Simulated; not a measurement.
System: Eu2Te3, space group P-3m1.

It takes space group P-3m1 (No. 164, trigonal). Conventional cell: a = 5.662 Å, b = 5.662 Å, c = 6.654 Å, α = 90.00°, β = 90.00°, γ = 120.00°. Eu has 8 Te at 3.28 to 3.56 Å nearest. Nearest to Te lie 6 Eu at 3.56 Å. Nearest to Te lie 5 Eu at 3.28 to 3.37 Å. Relaxed from a cell built as: invented: Gd2O3 (P-3m1) with Te for O, Eu for Gd. Farther neighbours and most contacts between anions are not listed.

```xyz
5
Lattice="5.6615 0.0000 0.0000 -2.8308 4.9030 0.0000 0.0000 0.0000 6.6535" Properties=species:S:1:pos:R:3 pbc="T T T"
Eu    2.8308    1.6343    5.2457
Eu    0.0000    3.2687    1.4078
Te    0.0000    0.0000    0.0000
Te    2.8308    1.6343    1.9613
Te    0.0000    3.2687    4.6922
```

Method: PBE with U = 6 eV on Eu f; plane-wave spin-polarised DFT, collinear, default PAW files, self-consistent single point. Settings: cutoff 420 eV, 6×6×6 k-mesh, Fermi-Dirac occupations, smearing width 0.1 eV, initial order antiferro +-, supercell matrix ([1, 0, 0], [0, 1, 0], [0, 0, 1]), start orbitals atoms, starting moments 7 -7 0 0 0 μB. Functional: PBE with U = 6 eV on Eu f. The 4f shell is half filled, so it carries no orbital moment to first order.

Q: Give the site moment at this level of theory.

By Hund's rule a half-filled 4f shell holds seven parallel spins, so Eu carries about 7 μB. Opposed moments of equal size cancel, so the cell has no net moment. Symmetry leaves 3 kinds of site among the 5 atoms, and equivalent atoms carry values of equal size. Of the site moment by atom, the largest in size is 6.92 μB, on Eu1.

Site moment by atom:

| atom | site moment (μB) |
| --- | --- |
| Eu1 | 6.92 |
| Eu2 | -6.92 |
| Te3 | 0.00 |
| Te4 | 0.02 |
| Te5 | -0.02 |

The run (SCF, PBE+U, spin-polarised, Eu2Te3, 5 atoms, k-mesh 6×6×6, cutoff 420 eV) took 80 s on 2 threads of Arm Neoverse V2, shared host.

[Logs and program files are shortened in this print: banners, set-up blocks, solver, clock and traceback lines can be left out without a mark of their own.]

[Logs are printed without paths, hosts, clocks, repeated set-up lines and the standing remarks that a program may print on its own settings, such as how far it seeks lower states.]

[Hosts, paths, dates, database ids (printed as entryN), source tags and the programs' standing remarks are cut or masked in the printed files.]

[Where a cell is said to come from a database of computed structures, the database is the Materials Project.]
